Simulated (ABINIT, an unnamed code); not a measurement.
# A GW run on KH2N (P2_1/m) in ABINIT, with inputs changed

A base run on KH2N (P2_1/m), then changed inputs.

Calculated with ABINIT 10.8.3; LDA and many-body steps on it, plane waves.

This is a report of a sequence of runs, with most program output left out.

## Step 1: The starting structure

Symmetry: P2_1/m, No. 11, monoclinic system. The conventional cell has a = 4.586 Å, b = 3.904 Å, c = 6.223 Å, α = 90.00°, β = 95.80°, γ = 90.00°. Nearest to K lie 6 H at 2.75 to 2.80 Å and 6 N at 2.99 to 3.26 Å. Nearest to H lie 1 N at 1.04 Å and 3 H at 1.64 to 2.34 Å and 3 K at 2.75 to 2.80 Å. Nearest to N lie 6 H at 1.04 to 3.15 Å and 6 K at 2.99 to 3.26 Å. Farther neighbours and most contacts between anions are not listed.

Structure file:

```cif
data_structure
_symmetry_space_group_name_H-M 'P 1'
_symmetry_Int_Tables_number 1
_cell_length_a 4.5860
_cell_length_b 3.9040
_cell_length_c 6.2230
_cell_angle_alpha 90.000
_cell_angle_beta 95.800
_cell_angle_gamma 90.000
_cell_volume 110.84
loop_
_atom_site_label
_atom_site_type_symbol
_atom_site_fract_x
_atom_site_fract_y
_atom_site_fract_z
_atom_site_occupancy
K1 K 0.22800 0.25000 0.29500 1
K2 K 0.77200 0.75000 0.70500 1
H3 H 0.29000 0.04000 0.88000 1
H4 H 0.71000 0.54000 0.12000 1
H5 H 0.71000 0.96000 0.12000 1
H6 H 0.29000 0.46000 0.88000 1
N7 N 0.28900 0.25000 0.77800 1
N8 N 0.71100 0.75000 0.22200 1
```

The cell and positions come from the Crystallography Open Database and are kept as given unless a step says otherwise.

## Step 2: Screening, 4×4×2 mesh, 118 bands, screening to 141.5 eV

This step: ABINIT 10.8.3; RPA screening on LDA, plane waves, norm-conserving pseudopotentials.

The RPA dielectric matrix is built and inverted for each q.

run.abi

```
acell 3*1.0 Angstrom
rprim 
  4.586000000000 -0.000000000000 -0.000000000000
  -0.000000000000 3.904000000000 0.000000000000
  -0.628873337400 0.000000000000 6.191142651000
ntypat 3
znucl 19 1 7
natom 8
typat 1 1 2 2 2 2 3 3
xred 
  0.228000000000 0.250000000000 0.295000000000
  0.772000000000 0.750000000000 0.705000000000
  0.290000000000 0.040000000000 0.880000000000
  0.710000000000 0.540000000000 0.120000000000
  0.710000000000 0.960000000000 0.120000000000
  0.290000000000 0.460000000000 0.880000000000
  0.289000000000 0.250000000000 0.778000000000
  0.711000000000 0.750000000000 0.222000000000
pp_dirpath "pseudos"
pseudos "K.upf, H.upf, N.upf"
ecut 36
ngkpt 4 4 2
nshiftk 1
shiftk 0 0 0
kptopt 1
chksymbreak 0
istwfk *1
occopt 1
irdwfk 1
optdriver 3
nband 118
ecuteps 5.2
inclvkb 2
awtr 1
symchi 1
indata_prefix "in"
outdata_prefix "out"
tmpdata_prefix "tmp"
```

The run is started by

```bash
> OMP_NUM_THREADS=1 mpirun -n 4 abinit run.abi > log
```

Wall time 3.8 min (4 MPI ranks of Arm Neoverse V2, shared host); peak memory 3 GiB.

Numbers from this step:

```
ε∞ with local fields, on this mesh, along the program's q direction : 2.610
the same without local fields                                       : 3.002
plasma frequency                                                    : 19.95 eV
plane waves in the screening matrix                                 : 425
```

Local fields lower ε∞ by 13 %. On a Γ-centred mesh this coarse the value itself is usually too large, while a short band sum pulls it down.

## Step 3: Base

The self-energy is evaluated for the states that the input lists, and the levels follow from it, in one-shot runs by the linearised quasiparticle equation.

This step: G0W0 on LDA, plane waves, norm-conserving pseudopotentials.

run.abi, as its differences from that of step 2:

```diff
@@ -29,8 +29,15 @@
 irdwfk 1
-optdriver 3
+optdriver 4
 nband 118
+gwcalctyp 0
+ecutsigx 36
+symsigma 1
+nkptgw 1
+kptgw 
+  0.0000000000 0.0000000000 0.0000000000
+bdgw 
+  15 18
 ecuteps 5.2
-inclvkb 2
-awtr 1
-symchi 1
+irdscr 1
+ppmodel 1
 indata_prefix "in"
```

Run time: 19 s. Hardware: 4 MPI ranks; peak memory 2.9 GiB; 76 s of CPU time.

This step gave:

| Item | Value |
| --- | --- |
| G0W0 gap on the points computed | 3.786 eV |
| starting gap on the mesh | 1.719 eV |
| k of the valence top | 0, 0, 0 |
| k of the conduction bottom | 0, 0, 0 |
| Z at the valence top | 0.772 |
| Z at the conduction bottom | 0.848 |
| least direct G0W0 gap on the computed points | 3.786 eV |

The gap on the mesh goes from 1.72 eV to 3.79 eV, a correction of +2.07 eV.

## Step 4: Broadening of the poles

run.abi, as its differences from that of step 3:

```diff
@@ -42,2 +42,3 @@
 ppmodel 1
+zcut 1.0 eV
 indata_prefix "in"
```

Wall time 19 s (4 MPI ranks); peak memory 2.9 GiB; 76 s of CPU time.

This step gave:

```yaml
g0w0_gap_on_the_points_computed: 3.787 eV
starting_gap_on_the_mesh: 1.719 eV
k_of_the_valence_top: 0, 0, 0
k_of_the_conduction_bottom: 0, 0, 0
z_at_the_valence_top: 0.773
z_at_the_conduction_bottom: 0.848
least_direct_g0w0_gap_on_the_computed_points: 3.787 eV
```

Against G0W0 in ABINIT (4×4×2 mesh, 118 bands, screening to 141.5 eV, Godby-Needs plasmon pole), the gap moves by +0.001 eV.

## Step 5: More bands than the file holds

run.abi, as its differences from that of step 4:

```diff
@@ -30,3 +30,3 @@
 optdriver 4
-nband 118
+nband 801
 gwcalctyp 0
@@ -42,3 +42,2 @@
 ppmodel 1
-zcut 1.0 eV
 indata_prefix "in"
```

Elapsed: 2 s, on 4 MPI ranks; peak memory 0.06 GiB.

The run stopped with an error after 2 s.

The program's words: Number of bands stored WFK file is less than required. WFK mband: 293, self-energy nband: 801

The fault put into this input: more bands than the file holds.

## Step 6: Side by side

Times are wall times on 4 MPI ranks of Arm Neoverse V2, shared host, good to a factor of about two. A run's time includes the screening step that it read.

```csv
run,mesh,bands,screening cutoff (eV),DFT gap (eV),gap on the mesh (eV),direct (eV),ε∞ used,time
base,4×4×2,118,141.5,1.719,3.786,3.786,2.61,4.2 min
broadening of the poles,4×4×2,118,141.5,1.719,3.787,3.787,2.61,4.2 min
```

## Step 7: Outcome

```json
{"base": "3.786 eV", "broadening of the poles": "3.787 eV", "known limits": "not at the basis limit; coarse k mesh"}
```

**Reading.** Broadening of the poles: no change against base (keys changed: zcut). Bands and cutoff are finite, so the gap is not at the basis limit. The miss can reach some tenths of an eV and take either sign; the mesh is an error of its own. In the G0W0 runs levels were corrected at 1 k point alone, so a gap called «on the mesh» is the least over those, and an edge elsewhere would be missed. The 4×4×2 mesh is coarse for this cell, which bears on the long-range parts of exchange and screening.

[Paths, hosts, dates, memory and timing lines, banners, echoed tables and standing remarks are left out of the program output.]

[Logs are printed without paths, hosts, clocks, repeated set-up lines and the standing remarks that a program may print on its own settings, such as how far it seeks lower states.]

[Runs of the session that timed out or met a known fault of the program may be left out.]

[Hosts, paths, dates, database ids (printed as entryN), source tags and the programs' standing remarks are cut or masked in the printed files.]

[G0W0 gaps are taken among the corrected bands and points alone; a level outside them can change the order at an edge.]

[Where the unnamed code stands beside ABINIT at settings called matched, ABINIT's density can come from a denser mesh and the files from another edition; pairs whose starting gaps differed by over 0.03 eV were left out, so agreement reads better than it is.]
